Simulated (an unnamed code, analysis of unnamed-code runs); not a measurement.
## Lu_Cd in monolayer CdPS3: energy, spin and levels

We look for the structure, spin, formation energy and gap states of neutral Lu_Cd in monolayer CdPS3. Model: a cell of 40 host atoms with 1 Cd taken out and 1 Lu put in.

Calculated with the unnamed code; plane-wave PAW DFT, PBEsol; supercells relaxed in a periodic cell with vacuum, the primitive cell and the final single points with the Coulomb interaction cut along the normal.

### Step 1. Starting point

The cell holds 40 atoms: 7 Cd, 8 P, 24 S and 1 Lu. Its edges and angles: a = 12.359 Å, b = 12.359 Å, c = 34.000 Å, α = 90.0°, β = 90.0°, γ = 120.0°. It derives from CdPS3 (CdPS3 monolayer (from C2/m)), repeated 2×2×1. Vacuum lies along c. Nearest the centre at fractional (0.333, 0.667, 0.500): Lu12 at 0.00 Å, S16 at 2.70 Å, S19 at 2.70 Å, S17 at 2.71 Å, S20 at 2.71 Å, S38 at 2.71 Å, S5 at 2.71 Å, Cd31 at 3.57 Å.

Structure file:

```xyz
40
Lattice="12.3586 0.0005 0.0000 -6.1785 10.7033 0.0000 0.0000 0.0000 34.0000" Properties=species:S:1:pos:R:3
Cd   -0.0003    3.5685   17.0000
Cd    3.0906    1.7838   17.0000
P    -0.0005   -0.0008   18.1178
P     0.0007    0.0012   15.8822
S    -1.1361    5.3504   18.6888
S     2.1122    3.6583   18.6867
S     5.2017    1.6911   18.6888
S    -2.1114    3.6612   15.3112
S     0.9781    1.6941   15.3133
S     4.2264    0.0020   15.3112
Cd   -3.0896    8.9202   17.0000
Lu    0.0014    7.1355   17.0000
P    -3.0897    5.3509   18.1178
P    -3.0885    5.3529   15.8822
S    -4.2253   10.7020   18.6888
S    -0.9770    9.0099   18.6867
S     2.1124    7.0428   18.6888
S    -5.2006    9.0129   15.3112
S    -2.1111    7.0457   15.3133
S     1.1372    5.3536   15.3112
Cd    6.1790    3.5688   17.0000
Cd    9.2699    1.7841   17.0000
P     6.1788   -0.0005   18.1178
P     6.1800    0.0015   15.8822
S     5.0432    5.3506   18.6888
S     8.2915    3.6585   18.6867
S    11.3810    1.6914   18.6888
S     4.0679    3.6615   15.3112
S     7.1574    1.6943   15.3133
S    10.4057    0.0022   15.3112
Cd    3.0897    8.9204   17.0000
Cd    6.1807    7.1358   17.0000
P     3.0896    5.3511   18.1178
P     3.0908    5.3531   15.8822
S     1.9540   10.7023   18.6888
S     5.2023    9.0102   18.6867
S     8.2917    7.0430   18.6888
S     0.9787    9.0132   15.3112
S     4.0682    7.0460   15.3133
S     7.3165    5.3539   15.3112
```

The cell's shortest repeat is 12.4 Å.

### Step 2. The perfect sheet

One layer is cut from the bulk crystal and relaxed, atoms and in-plane cell, with the Coulomb interaction cut along the normal so that the layer doesn't feel its images.

Contents of cell/input.yaml:

```yaml
crystal:
  lattice:
    - [6.25337, 0.0, 0.0]
    - [-3.126493, 5.415687, 0.0]
    - [0.0, 0.0, 27.381099]
  atoms:
    - { symbol: Cd, position: [0.3330523, 0.667027, 0.5] }
    - { symbol: Cd, position: [0.667027, 0.3330523, 0.5] }
    - { symbol: P, position: [0.0, 0.0, 0.5408714] }
    - { symbol: P, position: [7.93e-05, 7.93e-05, 0.4591286] }
    - { symbol: S, position: [0.3106366, 0.9997647, 0.5617415] }
    - { symbol: S, position: [0.6886563, 0.6886563, 0.5614165] }
    - { symbol: S, position: [0.9997647, 0.3106366, 0.5617415] }
    - { symbol: S, position: [0.0003146, 0.6894427, 0.4382585] }
    - { symbol: S, position: [0.311423, 0.311423, 0.4385835] }
    - { symbol: S, position: [0.6894427, 0.0003146, 0.4382585] }
  periodic: [true, true, false]
basis:
  ecutwfc: 420
  xc_grid: 2
hamiltonian:
  xc: pbesol
kpoints:
  mp_grid: { grid: [6, 6, 1] }
scf:
  occupations: { method: fermi_dirac, width: 0.02 }
  max_iter: 100
relax:
  f_tol: 0.005
  max_steps: 60
  cell: {}
output:
  forces: true
checkpoint:
  write: "../cell.run"
  compress: false
  write_wavefunctions: false
  write_every: 100000
```

The run is started by

```bash
$ dft run input.yaml --threads 4 --pin off --max-ram 10362MiB --backend cpu --events-out ev --progress --plain --runs-dir out
```

Numbers of over 12 decimals in the logs are rounded to 6 here.

The program printed:

```text
[... repeated set-up lines and file paths are left out, and long positions are rounded to six places ...]
Warning: crystal.periodic: the lattice vector that does not repeat stood 0.000° off the slab's normal, 27.381 Å along it as the deck builds it. [...]
crystal.periodic: the lattice vector that does not repeat stood 0.000° off the slab's normal, 27.381 Å along it as the deck builds it. [...]
Engine: dft, x86_64-unknown-linux-gnu
Pseudopotentials: kind: paw
Pseudopotential: Cd, paw, valence charge 20, recommended cutoff 420 eV (normal), Cd.paw
Pseudopotential: P, paw, valence charge 5, recommended cutoff 420 eV (normal), P.paw
Pseudopotential: S, paw, valence charge 6, recommended cutoff 420 eV (normal), S.paw
Functional definition: PBEsol
  exchange = pbesol_x
  correlation = pbesol_c
Crystal: 10 atoms, lattice volume = 1035.028 Å³
Basis set: ecut = 420 eV, 20251 PW (Γ), exchange–correlation on 90×90×432 points (8 copies of the dense FFT grid, shifted against one another)
Bands: 53, of which v1, the nominal top of the filled ones, is band 43 counted from 1 (42 counted from 0)
Symmetry: 4 space group operations
Space group: C2/m (ITA 12), of the structure as read, at distance tolerance 1.0e-4 Å
k-points: 13 of 36
Non-local potential: Cd, projectors of the file, l = 0: 3, l = 1: 2, l = 2: 2, l = 3: 1
Non-local potential: P, projectors of the file, l = 0: 2, l = 1: 2, l = 2: 2
Non-local potential: S, projectors of the file, l = 0: 2, l = 1: 2, l = 2: 2
PAW form: soft (Blöchl's): semilocal exchange-correlation on the pseudo side does not see the compensation charge
PAW frozen core: Cd, regenerated for the run's functional, and the local potential with it (the file was generated under x = pbe(κ = 0.804, μ = 0.219515), c = pbe(β = 0.066725))
PAW frozen core: P, regenerated for the run's functional, and the local potential with it (the file was generated under x = pbe(κ = 0.804, μ = 0.219515), c = pbe(β = 0.066725))
PAW frozen core: S, regenerated for the run's functional, and the local potential with it (the file was generated under x = pbe(κ = 0.804, μ = 0.219515), c = pbe(β = 0.066725))
PAW one-centre angular grid: Cd, 590 points (default); XC on 64 Gauss nodes
PAW one-centre angular grid: P, 110 points (default); XC on 64 Gauss nodes
PAW one-centre angular grid: S, 110 points (default); XC on 64 Gauss nodes
Initial density: superposition of atomic densities (neutral atoms: chi_scale 0, normalization atom), corrected by the library's trained network
Initial wavefunctions: pseudopotential atomic-orbital guess
Functional: x = pbesol(κ = 0.804, μ = 0.123457), c = pbesol(β = 0.046)
[...]
basis re-selected at this cell: Δ(F+E_penalty+E_count) = +5.964e-4 eV, ΔP = -0.001 N/m vs the last step (what re-selecting the basis moved, of the pressure what is left beyond the Pulay correction that the steps carried, after the strain that the cell walked [...]
SCF converged after 6 iterations
Free energy (F): -23161.814222 eV
Harris-Foulkes:  -23161.814222 eV  (|F-HF|=7.28e-12)
Internal energy: -23161.814222 eV  (E = F + TS)
E sigma→0 (E₀):  -23161.814222 eV
Fermi energy:    -5.117425 eV
--- Per-component energies (eV) ---
  E_band       = -2123.752422
  E_kinetic    = 1794.666564
  E_local      = -133726.621056  (includes V_loc(G=0)·N_el)
  E_nonlocal   = 314.229467
  E_hartree    = 65854.070143
  E_xc         = -1049.337061
  E_vxc        = -1086.981017  (∫ρ·V_xc dr)
  E_paw        = -12642.591629  (= ΣΔE_a)
  E_vpaw       = -1127.186001  (= ΣTr[D̂ρ^β])
  E_aug_tail   = 0.000041  (compensation charges beyond the density's cutoff)
  E_ewald      = 56292.621502
  E_core_change = 1.147807  (= ΣΔE_core)
  E_smearing   = -0.000000  (= −TS)
  E_closure    = -0.000000  (closes the sum)
  Σ components = -23161.814222   (vs F -23161.814222, Δ=0.00e0)
--- Forces (eV/Å), atoms counted from 1 ---
  atom   1  Cd    -0.00025148     0.00014520    -0.00000000
  atom   2  Cd     0.00025148    -0.00014520     0.00000000
  atom   3  P     -0.00055902    -0.00096820     0.00186944
  atom   4  P      0.00055902     0.00096820    -0.00186944
  atom   5  S      0.00328505     0.00172190     0.00015785
  atom   6  S      0.00123371     0.00213676     0.00035754
  atom   7  S     -0.00015119     0.00370589     0.00015785
  atom   8  S      0.00015119    -0.00370589    -0.00015785
  atom   9  S     -0.00123371    -0.00213676    -0.00035754
  atom  10  S     -0.00328505    -0.00172190    -0.00015785
  max |Σ_I F_I| component: 4.34e-19 eV/Å
--- 2D stress c σ (N/m, compression-positive) ---
       -0.006977      -0.005777      -0.000000
       -0.005777      -0.013647      -0.000000
       -0.000000      -0.000000      -0.000000
  P = ½ c Tr σ = -0.0103 N/m
--- Relaxed structure (4 steps of the walk, 4 accepted, 1 SCFs on fresh bases) ---
  F+E_penalty+E_count = -23161.81422177 eV   max|allowed force component| = 3.706e-3 eV/Å   (the final SCF, on the basis selected at the relaxed cell)
  cell:  # Å, volume = 1010.7010 Å³
    - [6.179293, 0.000257791, 0]
    - [-3.089234, 5.351663, 0]
    - [0, 0, 30.562200]
  atoms:
    - { symbol: Cd, position: [0.333294, 0.666786, 0.447957] }
    - { symbol: Cd, position: [0.666786, 0.333294, 0.447957] }
    - { symbol: P, position: [-0.000148, -0.000148, 0.484531] }
    - { symbol: P, position: [0.000228, 0.000228, 0.411383] }
    - { symbol: S, position: [0.315950, 0.999742, 0.503216] }
    - { symbol: S, position: [0.683544, 0.683544, 0.503147] }
    - { symbol: S, position: [0.999742, 0.315950, 0.503216] }
    - { symbol: S, position: [0.000337, 0.684130, 0.392698] }
    - { symbol: S, position: [0.316535, 0.316535, 0.392767] }
    - { symbol: S, position: [0.684130, 0.000337, 0.392698] }
```

Run time: 41 s. Hardware: 4 threads of Intel Xeon 6975P-C (Granite Rapids), shared host; peak memory 2 GiB.

The in-plane vectors went from 6.253 and 6.253 Å, as in the bulk, to 6.179 and 6.179 Å; the layer is 3.38 Å thick between its outer atoms.

### Step 3. Does the sheet stay flat and symmetric?

The defect-free supercell is relaxed from atoms displaced by 0.08 Å at random. A buckling or a charge-density wave of the sheet itself would otherwise be counted to the defect.

Contents of pristine.relax/input.yaml:

```yaml
crystal:
  lattice:
    - [12.3585865652, 0.0005155827, 0.0]
    - [-6.1784673145, 10.7033267632, 0.0]
    - [0.0, 0.0, 15.0]
  atoms:
    - { symbol: Cd, position: [0.1666468014, 0.3333928486, 0.5] }
    - { symbol: Cd, position: [0.3333928486, 0.1666468014, 0.5] }
    - { symbol: P, position: [-7.41324e-05, -7.41324e-05, 0.5745194849] }
    - { symbol: P, position: [0.0001137824, 0.0001137824, 0.4254805151] }
[... 30 atom lines left out ...]
    - { symbol: S, position: [0.6579748812, 0.9998710516, 0.6125897701] }
    - { symbol: S, position: [0.8417720489, 0.8417720489, 0.6124487887] }
    - { symbol: S, position: [0.9998710516, 0.6579748812, 0.6125897701] }
    - { symbol: S, position: [0.5001685984, 0.8420647688, 0.3874102299] }
    - { symbol: S, position: [0.6582676011, 0.6582676011, 0.3875512113] }
    - { symbol: S, position: [0.8420647688, 0.5001685984, 0.3874102299] }
basis:
  ecutwfc: 420
  xc_grid: 2
hamiltonian:
  xc: pbesol
kpoints:
  mp_grid: { grid: [1, 1, 1] }
scf:
  occupations: { method: fermi_dirac, width: 0.01 }
  max_iter: 100
output:
  forces: true
relax:
  f_tol: 0.015
  max_steps: 100
  random_displacement: { amplitude: 0.08, seed: 9523 }
```

The program printed:

```text
[...]
Crystal: 40 atoms, lattice volume = 1984.218 Å³
Basis set: ecut = 420 eV, 38817 PW (Γ), exchange–correlation on 180×180×216 points (8 copies of the dense FFT grid, shifted against one another)
Bands: 212, of which v1, the nominal top of the filled ones, is band 172 counted from 1 (171 counted from 0)
Symmetry: 1 space group operations
k-points: 1
[...]
SCF iter   1: F=—  HF=-92645.049305 eV  |F-HF|=—  |Δ(HF+E_count)|=         —  Δρ=2.87e-3  dr2=2.33e-1  ethr=1.77e-3  ⟨swp⟩=9.0  Hψ=1105  notcnv=0  defer=12
[...]
SCF iter   6: F=-92644.993665 eV  HF=-92644.993664 eV  |F-HF|=8.73e-7  |Δ(HF+E_count)|=   8.70e-6  Δρ=1.17e-5  dr2=4.48e-6  ethr=1.64e-9  ⟨swp⟩=4.0  Hψ=951  notcnv=0
SCF 1 converged in 6 iterations: F = -92644.993665 eV  dr2 = 4.48e-6
[...]
- { symbol: Cd, position: [0.167366, 0.833700, 0.499848] }
    - { symbol: Cd, position: [0.334050, 0.667135, 0.500297] }
    - { symbol: P, position: [0.000599, 0.500406, 0.574493] }
    - { symbol: P, position: [0.000782, 0.500406, 0.425102] }
    - { symbol: S, position: [0.158985, 1.000371, 0.612450] }
    - { symbol: S, position: [0.342443, 0.842343, 0.612615] }
[...]
- { symbol: Cd, position: [0.667437, 0.333866, 0.499687] }
    - { symbol: Cd, position: [0.834018, 0.167086, 0.499745] }
    - { symbol: P, position: [0.500770, 0.000580, 0.574615] }
    - { symbol: P, position: [0.500659, 0.000342, 0.425235] }
[...]
- { symbol: Cd, position: [0.667452, 0.833870, 0.499934] }
    - { symbol: Cd, position: [0.833929, 0.667055, 0.499589] }
    - { symbol: P, position: [0.500739, 0.500440, 0.574631] }
    - { symbol: P, position: [0.500616, 0.500428, 0.425243] }
[...]
- { symbol: S, position: [1.000577, 0.658777, 0.612251] }
    - { symbol: S, position: [0.500664, 0.841949, 0.387519] }
    - { symbol: S, position: [0.658873, 0.658758, 0.387261] }
    - { symbol: S, position: [0.842484, 0.500408, 0.387083] }
[key lines of the parts left out:]
SCF converged after 7 iterations
Free energy (F): -92646.691615 eV
Fermi energy:    0.190450 eV
```

Wall time 21 s (4 threads); peak memory 1.8 GiB.

At the zone centre alone the symmetric supercell lies within 15 meV an atom of the primitive cell's dense mesh.

It ends 0.002 eV below the symmetric cell, so the symmetric sheet is kept as the host.

### Step 4. Band edges against the vacuum level

With the interaction cut along the normal, the potential far from the sheet is the zero of energy, so band edges and defect states of different cells share one scale, as long as a cell has no dipole along the normal.

Contents of host/input.yaml:

```yaml
crystal:
  lattice:
    - [6.1792932826, 0.0002577914, 0.0]
    - [-3.0892336573, 5.3516633816, 0.0]
    - [0.0, 0.0, 34.0]
  atoms:
    - { symbol: Cd, position: [0.3332936027, 0.6667856973, 0.5] }
    - { symbol: Cd, position: [0.6667856973, 0.3332936027, 0.5] }
    - { symbol: P, position: [-0.0001482648, -0.0001482648, 0.5328762433] }
    - { symbol: P, position: [0.0002275648, 0.0002275648, 0.4671237567] }
    - { symbol: S, position: [0.3159497624, 0.9997421033, 0.5496719574] }
    - { symbol: S, position: [0.6835440978, 0.6835440978, 0.5496097597] }
    - { symbol: S, position: [0.9997421033, 0.3159497624, 0.5496719574] }
    - { symbol: S, position: [0.0003371967, 0.6841295376, 0.4503280426] }
    - { symbol: S, position: [0.3165352022, 0.3165352022, 0.4503902403] }
    - { symbol: S, position: [0.6841295376, 0.0003371967, 0.4503280426] }
  periodic: [true, true, false]
basis:
  ecutwfc: 420
  xc_grid: 2
hamiltonian:
  xc: pbesol
kpoints:
  mp_grid: { grid: [2, 2, 1] }
  band_path: { path: [VBM, CBM], npoints: 1 }
scf:
  occupations: { method: fixed }
  max_iter: 100
output:
  forces: true
  eigenvalues: true
  write_potential: true
  volumetric_format: npy
```

The program printed:

```text
[...]
Crystal: 10 atoms, lattice volume = 1124.390 Å³
Basis set: ecut = 420 eV, 21995 PW (Γ), exchange–correlation on 90×90×480 points (8 copies of the dense FFT grid, shifted against one another)
Bands: 53, of which v1, the nominal top of the filled ones, is band 43 counted from 1 (42 counted from 0)
Symmetry: 4 space group operations
[...]
k-points: 3 of 4
[...]
SCF iter   1: F=—  HF=-23161.685810 eV  |F-HF|=—  |Δ(HF+E_count)|=         —  Δρ=1.83e-3  dr2=5.16e-2  ethr=1.77e-3  ⟨swp⟩=7.3  Hψ=805  notcnv=0  defer=22
[...]
SCF iter   7: F=-23161.672400 eV  HF=-23161.672400 eV  |F-HF|=6.64e-8  |Δ(HF+E_count)|=   2.41e-7  Δρ=2.57e-6  dr2=4.94e-8  ethr=1.16e-10  ⟨swp⟩=35.7  Hψ=2169  notcnv=0
SCF 1 converged in 7 iterations: F = -23161.672400 eV  dr2 = 4.94e-8
[...]
NSCF: frozen V_eff on 13 k-points
[...]
SCF converged after 7 iterations
Free energy (F): -23161.672400 eV
[...]
Internal energy: -23161.672400 eV  (E = F + TS)
E sigma→0 (E₀):  -23161.672400 eV
Fermi energy:    -6.301577 eV
[...]
--- Forces (eV/Å), atoms counted from 1 ---
  atom   1  Cd    -0.00042176     0.00024351     0.00000000
  atom   2  Cd     0.00042176    -0.00024351    -0.00000000
  atom   3  P     -0.00054421    -0.00094256     0.03360125
  atom   4  P      0.00054421     0.00094256    -0.03360125
  atom   5  S      0.04865283     0.00157365     0.00150134
  atom   6  S     -0.02150129    -0.03723980     0.00124329
  atom   7  S     -0.02296207     0.04292223     0.00150134
  atom   8  S      0.02296207    -0.04292223    -0.00150134
  atom   9  S      0.02150129     0.03723980    -0.00124329
  atom  10  S     -0.04865283    -0.00157365    -0.00150134
  max |Σ_I F_I| component: 1.73e-18 eV/Å
--- Band table (eV) ---
[...]
[... further k-points left out ...]
  ° read free of the cell's end (the report's vacuum.weakly_bound_levels)
```

Run time: 31 s. Hardware: 4 threads; peak memory 1.7 GiB.

The band edges were searched for over the zone, on the density of this mesh. The valence top lies 6.10 eV and the conduction bottom 4.12 eV below the vacuum level: a gap of 1.98 eV.

[end of part 1 of 3]

[Logs are printed without paths, hosts, clocks, repeated set-up lines and the standing remarks that a program may print on its own settings, such as how far it seeks lower states.]

[Hosts, paths, dates, database ids (printed as entryN), source tags and the programs' standing remarks are cut or masked in the printed files.]

[Maps of the electrostatic potential energy from the unnamed code leave out the sawtooth potential of an applied field or a dipole correction, so their vacuum need not be flat.]
